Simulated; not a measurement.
A series of runs on MgH2 (P4_2/mnm).

```cif
data_structure
_symmetry_space_group_name_H-M 'P 1'
_symmetry_Int_Tables_number 1
_cell_length_a 4.5168
_cell_length_b 4.5168
_cell_length_c 3.0205
_cell_angle_alpha 90.000
_cell_angle_beta 90.000
_cell_angle_gamma 90.000
_cell_volume 61.62
loop_
_atom_site_label
_atom_site_type_symbol
_atom_site_fract_x
_atom_site_fract_y
_atom_site_fract_z
_atom_site_occupancy
Mg1 Mg 0.00000 0.00000 0.00000 1
Mg2 Mg 0.50000 0.50000 0.50000 1
H3 H 0.30600 0.30600 0.00000 1
H4 H 0.19400 0.80600 0.50000 1
H5 H 0.69400 0.69400 0.00000 1
H6 H 0.80600 0.19400 0.50000 1
```

The cell and positions come from the Crystallography Open Database and are kept as given unless a step says otherwise.

Gaps on one mesh (4×4×4 mesh, 257 empty bands, screening to 150 eV, PAW set soft_1 files) as the start is changed. Program: an electronic-structure code.

| run | exact-exchange fraction | start gap (eV) | G0W0 gap (eV) |
| --- | --- | --- | --- |
| PBE | 0 | 3.906 | 5.937 |
| PBE with 5 % screened exact exchange | 0.05 | 4.125 | 6.074 |
| PBE with 20 % screened exact exchange | 0.2 | 4.796 | 6.464 |
| PBE with 50 % screened exact exchange | 0.5 | 6.198 | 7.165 |
| PBE with 60 % screened exact exchange | 0.6 | 6.679 | 7.377 |

Fit the last column against the exact-exchange fraction by a straight line and predict the withheld run, PBE with 15 % screened exact exchange (exact-exchange fraction = 0.15). How good is the prediction?

Least squares: the means are x = 0.27 and y = 6.603 eV; Σ(x − x̄)(y − ȳ) = 0.6906 and Σ(x − x̄)² = 0.288, so the slope is 2.398.

G0W0: 5.956 +2.3981 x eV, with an r.m.s. residual of 0.018 eV. It predicts 6.316 eV; the run gave 6.337 eV, a miss of +0.021 eV, 1 % of the range of the series. The prediction is good.

The start's gap rises by 4.62 eV per unit and the G0W0 gap by 2.40 eV, 52 % of it: G0W0 removes part of the dependence on its start, not all.

Limits: not at the basis limit; coarse k mesh.

Wall times in the study that this comes from, which may hold more runs than are used here (G0W0, MgH2, 6 atoms, k-mesh 4×4×4, cutoff 420 eV, 257 empty bands, screening cutoff 150 eV, contour deformation), all on 1 × NVIDIA H100 80GB HBM3 (shared by up to 6 runs) with 2 threads of AMD EPYC 7R13 (Zen 3), shared host:

| level | runs | wall time |
| --- | --- | --- |
| PBE | 1 | 11 s |
| PBE-type hybrid | 5 | 21 to 41 s each |

[Paths, hosts, dates, memory and timing lines, banners, echoed tables and standing remarks are left out of the program output.]

[Logs are printed without paths, hosts, clocks, repeated set-up lines and the standing remarks that a program may print on its own settings, such as how far it seeks lower states.]

[Runs of the session that timed out or met a known fault of the program may be left out.]

[Cells called generated may have been cut or substituted from an entry of the Crystallography Open Database or the Materials Project.]

[Hosts, paths, dates, database ids (printed as entryN), source tags and the programs' standing remarks are cut or masked in the printed files.]
